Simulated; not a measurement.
# Angle-resolved view of trilayer PbSnS2

Aim: the bands that angle-resolved photoemission would see on trilayer PbSnS2, and the vacuum level.

Method: DFT, PBEsol, plane-wave PAW, default files, scalar-relativistic, in the first sound run; inputs show where later runs differ.

## Step 1: Set-up

It takes space group Pmc2_1 (No. 26, orthorhombic). Conventional cell: a = 4.100 Å, b = 4.425 Å, c = 11.702 Å, α = 90.00°, β = 90.00°, γ = 90.00°. Nearest to Pb lie 5 S at 2.82 to 3.29 Å. Nearest to Sn lie 3 S at 2.59 to 2.68 Å. Nearest to S lie 1 Sn at 2.59 Å and 4 Pb at 2.82 to 3.29 Å. Nearest to S lie 2 Sn at 2.68 Å and 1 Pb at 2.82 Å. Farther neighbours and most contacts between anions are not listed.

## Step 2: The crystal that the slab is cut from

The crystal itself, as given and without relaxation, is the reference for what the surface changes.

Input file input.yaml:

```yaml
crystal:
  lattice:
    - [4.099936, 0.0, 0.0]
    - [0.0, 4.425351, 0.0]
    - [0.0, 0.0, 11.701743]
  atoms:
    - { symbol: Pb, position: [0.0, 0.860059, 0.117517] }
    - { symbol: Pb, position: [0.0, 0.139941, 0.617517] }
    - { symbol: Sn, position: [0.5, 0.62986, 0.872967] }
    - { symbol: Sn, position: [0.5, 0.37014, 0.372967] }
    - { symbol: S, position: [0.5, 0.713665, 0.654081] }
    - { symbol: S, position: [0.5, 0.286335, 0.154081] }
    - { symbol: S, position: [0.0, 0.758012, 0.355436] }
    - { symbol: S, position: [0.0, 0.241988, 0.855436] }
kpoints:
  mp_grid: { grid: [6, 6, 2] }
scf:
  occupations: { method: fermi_dirac, width: 0.02 }
  n_extra_bands: 4
hamiltonian:
  xc: pbesol
  pseudopotentials: { kind: paw }
output:
  forces: true
  stress: true
```

The run is started by

```bash
dft run input.yaml --threads 4 --pin off --max-ram 14336MiB --backend cpu --events-out ev --progress --plain --runs-dir out
```

Numbers of over 12 decimals in the logs are rounded to 6 here.

Output:

```text
scf.n_extra_bands = 4 over 40 filled bands (N_el = 80.0): the run solves 44 bands
Engine: dft, aarch64-unknown-linux-gnu
Pseudopotentials: kind: paw
Pseudopotential: Pb, paw, valence charge 14, recommended cutoff 420 eV (normal), Pb.paw
Pseudopotential: Sn, paw, valence charge 14, recommended cutoff 420 eV (normal), Sn.paw
Pseudopotential: S, paw, valence charge 6, recommended cutoff 420 eV (normal), S.paw
Functional definition: PBEsol
  exchange = pbesol_x
  correlation = pbesol_c
Crystal: 8 atoms, lattice volume = 212.312 Å³
Basis set: ecut = 420 eV, 4137 PW (Γ), exchange–correlation on 60×60×160 points (8 copies of the dense FFT grid, shifted against one another)
Bands: 44, of which v1, the nominal top of the filled ones, is band 40 counted from 1 (39 counted from 0)
Symmetry: 4 space group operations
Space group: Pmc21 (ITA 26), of the structure as read, at distance tolerance 6.0e-5 Å
k-points: 32 of 72
Non-local potential: Pb, projectors of the file, l = 0: 2, l = 1: 2, l = 2: 2, l = 3: 2
Non-local potential: Sn, projectors of the file, l = 0: 2, l = 1: 2, l = 2: 2, l = 3: 2
Non-local potential: S, projectors of the file, l = 0: 2, l = 1: 2, l = 2: 2
PAW form: soft (Blöchl's): semilocal exchange-correlation on the pseudo side does not see the compensation charge
PAW frozen core: Pb, regenerated for the run's functional, and the local potential with it (the file was generated under x = pbe(κ = 0.804, μ = 0.219515), c = pbe(β = 0.066725))
PAW frozen core: Sn, regenerated for the run's functional, and the local potential with it (the file was generated under x = pbe(κ = 0.804, μ = 0.219515), c = pbe(β = 0.066725))
PAW frozen core: S, regenerated for the run's functional, and the local potential with it (the file was generated under x = pbe(κ = 0.804, μ = 0.219515), c = pbe(β = 0.066725))
PAW one-centre angular grid: Pb, 590 points (default); XC on 64 Gauss nodes
PAW one-centre angular grid: Sn, 590 points (default); XC on 64 Gauss nodes
PAW one-centre angular grid: S, 110 points (default); XC on 64 Gauss nodes
Initial density: superposition of atomic densities (neutral atoms: chi_scale 0, normalization atom), corrected by the library's trained network
Initial wavefunctions: pseudopotential atomic-orbital guess
Functional: x = pbesol(κ = 0.804, μ = 0.123457), c = pbesol(β = 0.046)
SCF iter   1: F=—  HF=-38952.916893 eV  |F-HF|=—  |Δ(HF+E_count)|=         —  Δρ=5.08e-3  dr2=1.11e-1  ethr=1.77e-3  ⟨swp⟩=7.1  Hψ=6272  notcnv=0
preconditioner: auto → Resta (q_TF=auto, 2.319 Å⁻¹)  ε∞=3.6  [insulator: Δε(μ)=0.737 eV  Ē_g=14.214 eV  σ=0.020 eV  W_gap=1.00  n_scr=48 (ndim 8)  ℏωp=22.8 eV  f_vac=0.000  D(μ)=0.00/eV (n_scr^D=0)  ε∞_Penn≈3.6]
SCF iter   2: F=—  HF=-38952.886771 eV  |F-HF|=—  |Δ(HF+E_count)|=   3.01e-2  Δρ=1.41e-3  dr2=4.87e-3  ethr=1.39e-4  ⟨swp⟩=2.1  Hψ=2169  notcnv=0
SCF iter   3: F=—  HF=-38952.885790 eV  |F-HF|=—  |Δ(HF+E_count)|=   9.81e-4  Δρ=5.39e-4  dr2=6.14e-4  ethr=6.08e-6  ⟨swp⟩=2.1  Hψ=2639  notcnv=0
SCF iter   4: F=—  HF=-38952.885817 eV  |F-HF|=—  |Δ(HF+E_count)|=   2.69e-5  Δρ=1.56e-4  dr2=6.10e-5  ethr=7.68e-7  ⟨swp⟩=2.0  Hψ=2368  notcnv=0
SCF iter   5: F=—  HF=-38952.885767 eV  |F-HF|=—  |Δ(HF+E_count)|=   5.02e-5  Δρ=3.07e-5  dr2=2.18e-6  ethr=7.63e-8  ⟨swp⟩=2.8  Hψ=2601  notcnv=0
SCF iter   6: F=—  HF=-38952.885768 eV  |F-HF|=—  |Δ(HF+E_count)|=   1.27e-6  Δρ=1.01e-5  dr2=2.94e-7  ethr=2.73e-9  ⟨swp⟩=2.8  Hψ=2611  notcnv=0
SCF iter   7: F=-38952.885768 eV  HF=-38952.885768 eV  |F-HF|=2.07e-8  |Δ(HF+E_count)|=   1.39e-7  Δρ=3.56e-6  dr2=4.32e-8  ethr=1.25e-10  ⟨swp⟩=5.0  Hψ=5245  notcnv=0
SCF 1 converged in 7 iterations: F = -38952.885768 eV  dr2 = 4.32e-8
  greatest PAW one-centre occupation: 0.992 electrons in one spin orbital (limit 2), on the Sn atom at site 3 (counted from 0), in its partial waves of l = 2
SCF converged after 7 iterations
Free energy (F): -38952.885768 eV
Harris-Foulkes:  -38952.885768 eV  (|F-HF|=2.07e-8)
Internal energy: -38952.885768 eV  (E = F + TS)
E sigma→0 (E₀):  -38952.885768 eV
Fermi energy:    7.692599 eV
--- Per-component energies (eV) ---
  E_band       = -376.131177
  E_kinetic    = 1366.886536
  E_local      = -4829.622746  (includes V_loc(G=0)·N_el)
  E_nonlocal   = 757.501590
  E_hartree    = 2261.111479
  E_xc         = -1579.323026
  E_vxc        = -805.734669  (∫ρ·V_xc dr)
  E_paw        = -30970.679877  (= ΣΔE_a)
  E_vpaw       = -1387.388174  (= ΣTr[D̂ρ^β])
  E_aug_tail   = 0.000100  (compensation charges beyond the density's cutoff)
  E_ewald      = -5959.701534
  E_core_change = 0.941710  (= ΣΔE_core)
  E_smearing   = -0.000000  (= −TS)
  E_closure    = 0.000000  (closes the sum)
  Σ components = -38952.885768   (vs F -38952.885768, Δ=0.00e0)
--- Forces (eV/Å), atoms counted from 1 ---
  atom   1  Pb     0.00000000     0.07159644     0.15225089
  atom   2  Pb     0.00000000    -0.07159644     0.15225089
  atom   3  Sn     0.00000000    -0.07352034    -0.11879877
  atom   4  Sn     0.00000000     0.07352034    -0.11879877
  atom   5  S      0.00000000     0.01747529     0.02769590
  atom   6  S      0.00000000    -0.01747529     0.02769590
  atom   7  S      0.00000000    -0.02249835    -0.06117389
  atom   8  S      0.00000000     0.02249835    -0.06117389
  max |Σ_I F_I| component: 5.17e-5 eV/Å
--- Stress (GPa, compression-positive) ---
       -2.706909       0.000000       0.000000
        0.000000      -3.013845       0.000000
        0.000000       0.000000      -2.794909
  P = ⅓ Tr σ = -2.8386 GPa (-28.386 kbar)
```

Run time: 7.1 s. Hardware: 4 threads of Arm Neoverse V1, shared host; peak memory 0.62 GiB; 27 s of CPU time.

Numbers from this step:

| Property | Result |
| --- | --- |
| free energy | -38952.8858 eV |
| Fermi energy | 7.693 eV |
| gap by band count | 0.8027 eV |
| symmetry operations | 4 |
| pressure | -2.839 GPa |

Forces of up to 0.17 eV/Å remain, so this geometry is not at rest at this level. At -2.8 GPa the cell is away from the equilibrium volume of this level: left free, it would shrink.

## Step 3: Relaxation

System of this step: SnPbS2. The cell holds 12 atoms: 3 Sn, 6 S and 3 Pb. Its edges and angles: a = 4.100 Å, b = 4.425 Å, c = 29.691 Å, α = 90.0°, β = 90.0°, γ = 90.0°. It derives from SnPbS2. How the cell was made: sheets cut from a layered crystal; 3 sheets. Regions: L1, 2 atoms (1 S and 1 Sn); L2, 2 atoms (1 Pb and 1 S); L3, 2 atoms (1 S and 1 Sn); in, 2 atoms (1 S and 1 Pb); rest, 4 atoms (1 Sn, 2 S and 1 Pb). Vacuum lies along c.

Levels and vacuum steps follow bond lengths, so the atoms are relaxed first. A dipole correction cancels the field between unlike faces. A dispersion term is on, which sets the spacing of the sheets.

Input file input.yaml:

```yaml
crystal:
  lattice:
    - [4.099936, 0.0, 0.0]
    - [0.0, 4.425351, 0.0]
    - [0.0, 0.0, 29.6909532494]
  atoms:
    - { symbol: Sn, position: [0.5, 0.62986, 0.747397804] }
    - { symbol: S, position: [0.0, 0.241988, 0.740488519] }
    - { symbol: S, position: [0.5, 0.713665, 0.661130863] }
    - { symbol: Pb, position: [0.0, 0.139941, 0.646720327] }
    - { symbol: Sn, position: [0.5, 0.37014, 0.550338738] }
    - { symbol: S, position: [0.0, 0.758012, 0.543429453] }
    - { symbol: S, position: [0.5, 0.286335, 0.464071797] }
    - { symbol: Pb, position: [0.0, 0.860059, 0.449661262] }
    - { symbol: Sn, position: [0.5, 0.62986, 0.353279673] }
    - { symbol: S, position: [0.0, 0.241988, 0.346370388] }
    - { symbol: S, position: [0.5, 0.713665, 0.267012732] }
    - { symbol: Pb, position: [0.0, 0.139941, 0.252602196] }
kpoints:
  mp_grid: { grid: [6, 6, 1] }
scf:
  occupations: { method: fermi_dirac, width: 0.02 }
  n_extra_bands: 11
hamiltonian:
  xc: pbesol
  pseudopotentials: { kind: paw }
  dispersion: d3bj
output:
  forces: true
  write_potential: true
  volumetric_format: []
efield:
  axis: 3
  dipole_correction: true
relax:
  f_tol: 0.03
  max_steps: 45
  cell: { fix: [c, alpha, beta] }
```

Output:

```text
[...]
Crystal: 12 atoms, lattice volume = 538.702 Å³
Basis set: ecut = 420 eV, 10517 PW (Γ), exchange–correlation on 60×60×400 points (8 copies of the dense FFT grid, shifted against one another)
Bands: 71, of which v1, the nominal top of the filled ones, is band 60 counted from 1 (59 counted from 0)
Symmetry: 2 space group operations
[...]
k-points: 16 of 36 (time reversal used)
[...]
SCF iter   1: F=—  HF=-58431.995802 eV  |F-HF|=—  |Δ(HF+E_count)|=         —  Δρ=4.03e-3  dr2=6.63e-1  ethr=1.77e-3  p=-0.140 e·Å  D=-4.71e-2 V/Å  ΔV_dip=1.40 eV  dr2_dipole=3.75e-1  V_vac-E_F(+/−)=4.52/3.12 eV  ⟨swp⟩=6.9  Hψ=4823  notcnv=0  defer=2
efield: sawtooth ramp at fractional position 0.9500 (placed from the atoms, in the widest stretch of the axis that holds none; the zero of the levels goes with the place), width 0.1000; the density the first Hamiltonian is built on has a dipole p = -0.140 e·Å; the dipole correction subtracts the counter field D = -4.71e-2 V/Å, which shifts the + side's vacuum level by +1.40 eV against the − side's; the planar-averaged density in the ramp window peaks in size at 2.7e-5 e/Å³
[...]
SCF iter   2: F=—  HF=-58434.089028 eV  |F-HF|=—  |Δ(HF+E_count)|=    2.09e0  Δρ=1.82e-2  dr2=1.18e2  ethr=5.53e-4  p=-0.465 e·Å  D=-1.56e-1 V/Å  ΔV_dip=4.64 eV  dr2_dipole=1.28e2  V_vac-E_F(+/−)=6.33/1.69 eV  ⟨swp⟩=3.8  Hψ=1774  notcnv=0  defer=71  recentre
[...]
SCF iter  15: F=-58431.876334 eV  HF=-58431.876334 eV  |F-HF|=5.39e-8  |Δ(HF+E_count)|=   1.89e-8  Δρ=1.36e-6  dr2=5.69e-8  ethr=8.33e-11  p=-0.241 e·Å  D=-8.11e-2 V/Å  ΔV_dip=2.41 eV  dr2_dipole=1.92e-8  V_vac-E_F(+/−)=4.95/2.54 eV  ⟨swp⟩=10.1  Hψ=8370  notcnv=0
SCF 1 converged in 15 iterations: F = -58431.876334 eV  dr2 = 5.69e-8
[...]
relax step   1: F+E_penalty+E_count = -58431.87633413 eV  Δ(F+E_penalty+E_count) = +0.000e0 eV  max|allowed force component| = 8.306e-1 eV/Å  Δτ_max = 0.0000 Å  P = -2.311 GPa  Ω = 538.702 Å³  fix = [c, alpha, beta]  reactions: c -2.267 GPa; alpha +0.053 GPa/rad  (15 SCF iters, dr2 threshold 1.00e-7 eV, accepted)
Crystal: 12 atoms, lattice volume = 504.069 Å³
Basis set: ecut = 420 eV, 9905 PW (Γ), exchange–correlation on 60×60×400 points (8 copies of the dense FFT grid, shifted against one another)
[...]
iter 1 solved again at ethr=2.81e-4 eV; its pass at ethr=3.10e-3 eV (dr2=3.37e-1 eV) is discarded
SCF iter   1: F=—  HF=-58432.412570 eV  |F-HF|=—  |Δ(HF+E_count)|=         —  Δρ=4.00e-3  dr2=3.35e-1  ethr=2.81e-4  p=-0.226 e·Å  D=-8.11e-2 V/Å  ΔV_dip=2.41 eV  dr2_dipole=3.07e-1  V_vac-E_F(+/−)=4.90/2.49 eV  ⟨swp⟩=3.7  Hψ=6558  notcnv=0
efield: sawtooth ramp at fractional position 0.9500 (handed on by an earlier solve), width 0.1000; the density the first Hamiltonian is built on has a dipole p = -0.226 e·Å; the dipole correction subtracts the counter field D = -8.11e-2 V/Å, which shifts the + side's vacuum level by +2.41 eV against the − side's; the planar-averaged density in the ramp window peaks in size at 2.3e-6 e/Å³
[...]
SCF iter   2: F=—  HF=-58432.395776 eV  |F-HF|=—  |Δ(HF+E_count)|=   1.68e-2  Δρ=2.80e-3  dr2=1.13e-1  ethr=2.79e-4  p=-0.156 e·Å  D=-5.60e-2 V/Å  ΔV_dip=1.66 eV  dr2_dipole=1.31e-3  V_vac-E_F(+/−)=4.45/2.79 eV  ⟨swp⟩=5.9  Hψ=2468  notcnv=0  defer=5
[...]
SCF iter  10: F=-58432.360400 eV  HF=-58432.360400 eV  |F-HF|=2.35e-8  |Δ(HF+E_count)|=   8.84e-8  Δρ=2.51e-6  dr2=4.11e-8  ethr=1.00e-9  p=-0.134 e·Å  D=-4.79e-2 V/Å  ΔV_dip=1.42 eV  dr2_dipole=4.99e-10  V_vac-E_F(+/−)=4.44/3.02 eV  ⟨swp⟩=11.4  Hψ=9023  notcnv=0
SCF 2 converged in 10 iterations: F = -58432.360400 eV  dr2 = 4.11e-8
[...]
relax step   2: F+E_penalty+E_count = -58432.36039973 eV  Δ(F+E_penalty+E_count) = -4.841e-1 eV  max|allowed force component| = 4.190e-1 eV/Å  Δτ_max = 0.1945 Å  P = -0.176 GPa  Ω = 504.069 Å³  energy of the carried Pulay correction = +2.725e-3 eV  fix = [c, alpha, beta]  reactions: c -0.574 GPa; alpha +0.024 GPa/rad  (10 SCF iters, dr2 threshold 1.20e-6 eV, accepted)
Crystal: 12 atoms, lattice volume = 496.541 Å³
Basis set: ecut = 420 eV, 9665 PW (Γ), exchange–correlation on 60×60×400 points (8 copies of the dense FFT grid, shifted against one another)
[...]
SCF iter   9: F=-58432.506733 eV  HF=-58432.506733 eV  |F-HF|=4.06e-7  |Δ(HF+E_count)|=   2.34e-7  Δρ=5.59e-6  dr2=5.12e-7  ethr=1.00e-9  p=-0.157 e·Å  D=-5.72e-2 V/Å  ΔV_dip=1.70 eV  dr2_dipole=2.86e-8  V_vac-E_F(+/−)=4.49/2.79 eV  ⟨swp⟩=12.1  Hψ=9762  notcnv=0
SCF 3 converged in 9 iterations: F = -58432.506733 eV  dr2 = 5.12e-7
  Residual-converged pass: ⟨swp⟩=1.0  Hψ=1200  notcnv=0  max |occ|·‖R‖ = 7.0e-9 eV (tolerance 1.0e-8 eV)  dr2=5.12e-7  dr2_onsite=2.01e-8  max |Δocc| = 5.1e-13
relax step   3: F+E_penalty+E_count = -58432.50673282 eV  Δ(F+E_penalty+E_count) = -1.463e-1 eV  max|allowed force component| = 1.361e-1 eV/Å  Δτ_max = 0.1922 Å  P = -0.077 GPa  Ω = 496.541 Å³  energy of the carried Pulay correction = +3.342e-3 eV  fix = [c, alpha, beta]  reactions: c -0.509 GPa; alpha +0.027 GPa/rad  (9 SCF iters, dr2 threshold 1.20e-6 eV, accepted)
[...]
relax step   4: F+E_penalty+E_count = -58432.53858497 eV  Δ(F+E_penalty+E_count) = -3.185e-2 eV  max|allowed force component| = 8.883e-2 eV/Å  Δτ_max = 0.1396 Å  P = +0.296 GPa  Ω = 487.219 Å³  energy of the carried Pulay correction = +4.118e-3 eV  fix = [c, alpha, beta]  reactions: c -0.184 GPa; alpha +0.026 GPa/rad  (9 SCF iters, dr2 threshold 1.16e-6 eV, accepted)
[...]
relax step   5: F+E_penalty+E_count = -58432.55538467 eV  Δ(F+E_penalty+E_count) = -1.680e-2 eV  max|allowed force component| = 7.242e-2 eV/Å  Δτ_max = 0.1438 Å  P = -0.079 GPa  Ω = 497.023 Å³  energy of the carried Pulay correction = +3.302e-3 eV  fix = [c, alpha, beta]  reactions: c -0.026 GPa; alpha -0.018 GPa/rad  (9 SCF iters, dr2 threshold 9.95e-7 eV, accepted)
[...]
relax step   6: F+E_penalty+E_count = -58432.56016190 eV  Δ(F+E_penalty+E_count) = -4.777e-3 eV  max|allowed force component| = 2.347e-2 eV/Å  Δτ_max = 0.0534 Å  P = -0.032 GPa  Ω = 495.728 Å³  energy of the carried Pulay correction = +3.409e-3 eV  fix = [c, alpha, beta]  reactions: c -0.010 GPa; alpha +0.011 GPa/rad  (8 SCF iters, dr2 threshold 3.28e-7 eV, accepted)
[...]
relax step   7: F+E_penalty+E_count = -58432.56077671 eV  Δ(F+E_penalty+E_count) = -6.148e-4 eV  max|allowed force component| = 5.757e-3 eV/Å  Δτ_max = 0.0170 Å  P = -0.006 GPa  Ω = 495.457 Å³  energy of the carried Pulay correction = +3.431e-3 eV  fix = [c, alpha, beta]  reactions: c -0.012 GPa; alpha +0.001 GPa/rad  (8 SCF iters, dr2 threshold 8.54e-9 eV, accepted)
[...]
SCF iter   8: F=-58432.558131 eV  HF=-58432.558131 eV  |F-HF|=7.28e-12  |Δ(HF+E_count)|=  4.37e-11  Δρ=8.23e-8  dr2=4.06e-11  ethr=1.00e-12  p=-0.144 e·Å  D=-5.25e-2 V/Å  ΔV_dip=1.56 eV  dr2_dipole=4.60e-13  V_vac-E_F(+/−)=4.44/2.88 eV  ⟨swp⟩=8.2  Hψ=6368  notcnv=0
SCF 8 converged in 8 iterations: F = -58432.558131 eV  dr2 = 4.06e-11
relax step   8: F+E_penalty+E_count = -58432.55813074 eV  Δ(F+E_penalty+E_count) = +2.646e-3 eV  max|allowed force component| = 5.726e-3 eV/Å  Δτ_max = 0.0000 Å  P = -0.008 GPa  Ω = 495.457 Å³  fix = [c, alpha, beta]  reactions: c -0.012 GPa; alpha +0.001 GPa/rad  stress off target by 1.00e-2 GPa on what of the cell is left free  SCF on the basis re-selected at this cell (its energy is not comparable with the rows above)  (8 SCF iters)
basis re-selected at this cell: Δ(F+E_penalty+E_count) = +2.646e-3 eV, ΔP = -0.002 GPa vs the last step (what re-selecting the basis moved, of the pressure what is left beyond the Pulay correction that the steps carried, after the strain that the cell walked since its last selection, with what the two solves' SCF thresholds leave and, on support functions, any second-order correction that the steps lacked; it is no m [...]
SCF converged after 8 iterations
Free energy (F): -58432.558131 eV
[...]
Internal energy: -58432.558131 eV  (E = F + TS)
E sigma→0 (E₀):  -58432.558131 eV
Entropy (-TS):   -0.000000 eV (-0.000 meV/atom)
Fermi energy:    3.851429 eV
Dipole field:    D = -0.052510 V/Å  (p = -0.143775 e·Å, saw-weighted, corrected)
Work function:   Φ+ = 4.4418 eV   Φ− = 2.8827 eV
Levels:          The Fermi level and band energies are counted from a zero that moves with the ramp; work functions are not
[...]
--- Forces (eV/Å), atoms counted from 1 ---
  atom   1  Sn     0.00000000     0.00105696     0.00066005
  atom   2  S     -0.00000000    -0.00204078    -0.00111513
  atom   3  S     -0.00000000     0.00572555     0.00051521
  atom   4  Pb     0.00000000    -0.00324112    -0.00256304
  atom   5  Sn    -0.00000000     0.00146578     0.00385516
  atom   6  S      0.00000000    -0.00206127    -0.00159191
  atom   7  S      0.00000000    -0.00117575    -0.00290727
  atom   8  Pb    -0.00000000    -0.00140261     0.00268667
  atom   9  Sn     0.00000000    -0.00040301     0.00546859
  atom  10  S     -0.00000000     0.00059571    -0.00299707
  atom  11  S     -0.00000000    -0.00028738    -0.00130462
  atom  12  Pb     0.00000000     0.00176793    -0.00070677
  max |Σ_I F_I| component: 1.23e-7 eV/Å
--- Stress (GPa, compression-positive) ---
       -0.001908      -0.000000      -0.000000
       -0.000000      -0.010025      -0.001027
       -0.000000      -0.001027      -0.011628
  P = ⅓ Tr σ = -0.0079 GPa (-0.079 kbar)
--- Band table (eV; the first three rows and the last of 16) ---
  k-point 0: bands = [... 56 lower, 1.5980, 2.2447, 2.4933, 3.0227, 4.1306, 5.4072, 6.1161, 6.5595, ... 7 higher]
  k-point 1: bands = [... 56 lower, 2.1260, 2.2131, 2.5266, 2.9971, 4.2140, 5.4500, 5.6969, 6.3983, ... 7 higher]
  k-point 2: bands = [... 56 lower, 2.5090, 2.6167, 2.9791, 3.4808, 4.3553, 4.7510, 5.0029, 5.1560, ... 7 higher]
  k-point 15: bands = [... 56 lower, 1.3071, 1.4809, 1.8625, 1.8821, 6.0902, 6.1131, 6.1993, 6.3531, ... 7 higher]
--- Relaxed structure (7 steps of the walk, 7 accepted, 1 SCFs on fresh bases) ---
  F+E_penalty+E_count = -58432.55813074 eV   max|allowed force component| = 5.726e-3 eV/Å   (the final SCF, on the basis selected at the relaxed cell)
  cell:  # Å, volume = 495.4567 Å³
    - [4.057400, -3.215218235944654e-17, 0]
    - [-3.470412522453012e-17, 4.112764, 0]
    - [0, 0, 29.6909532494]
  atoms:
    - { symbol: Sn, position: [0.500000, 0.660596, 0.735999] }
    - { symbol: S, position: [-1.1945086237683004e-17, 0.210608, 0.730309] }
    - { symbol: S, position: [0.500000, 0.701470, 0.648994] }
    - { symbol: Pb, position: [-1.3914840461813362e-18, 0.171578, 0.640274] }
    - { symbol: Sn, position: [0.500000, 0.346624, 0.549932] }
    - { symbol: S, position: [9.86344809972353e-19, 0.769986, 0.542872] }
    - { symbol: S, position: [0.500000, 0.283875, 0.462235] }
    - { symbol: Pb, position: [-2.3702078223287077e-18, 0.819985, 0.452686] }
    - { symbol: Sn, position: [0.500000, 0.647770, 0.362754] }
    - { symbol: S, position: [4.248754595550668e-18, 0.217964, 0.355236] }
    - { symbol: S, position: [0.500000, 0.706231, 0.275405] }
    - { symbol: Pb, position: [1.6469599195268958e-17, 0.188769, 0.265809] }
```

Elapsed: 2.6 min, on 4 threads; peak memory 1.4 GiB; 10 min of CPU time.

(Part 1 of 4 ends here.)

[Logs are printed without paths, hosts, clocks, repeated set-up lines and the standing remarks that a program may print on its own settings, such as how far it seeks lower states.]

[Hosts, paths, dates, database ids (printed as entryN), source tags and the programs' standing remarks are cut or masked in the printed files.]

[Maps of the electrostatic potential energy from the program leave out the sawtooth potential of an applied field or a dipole correction, so their vacuum need not be flat; work functions include it.]
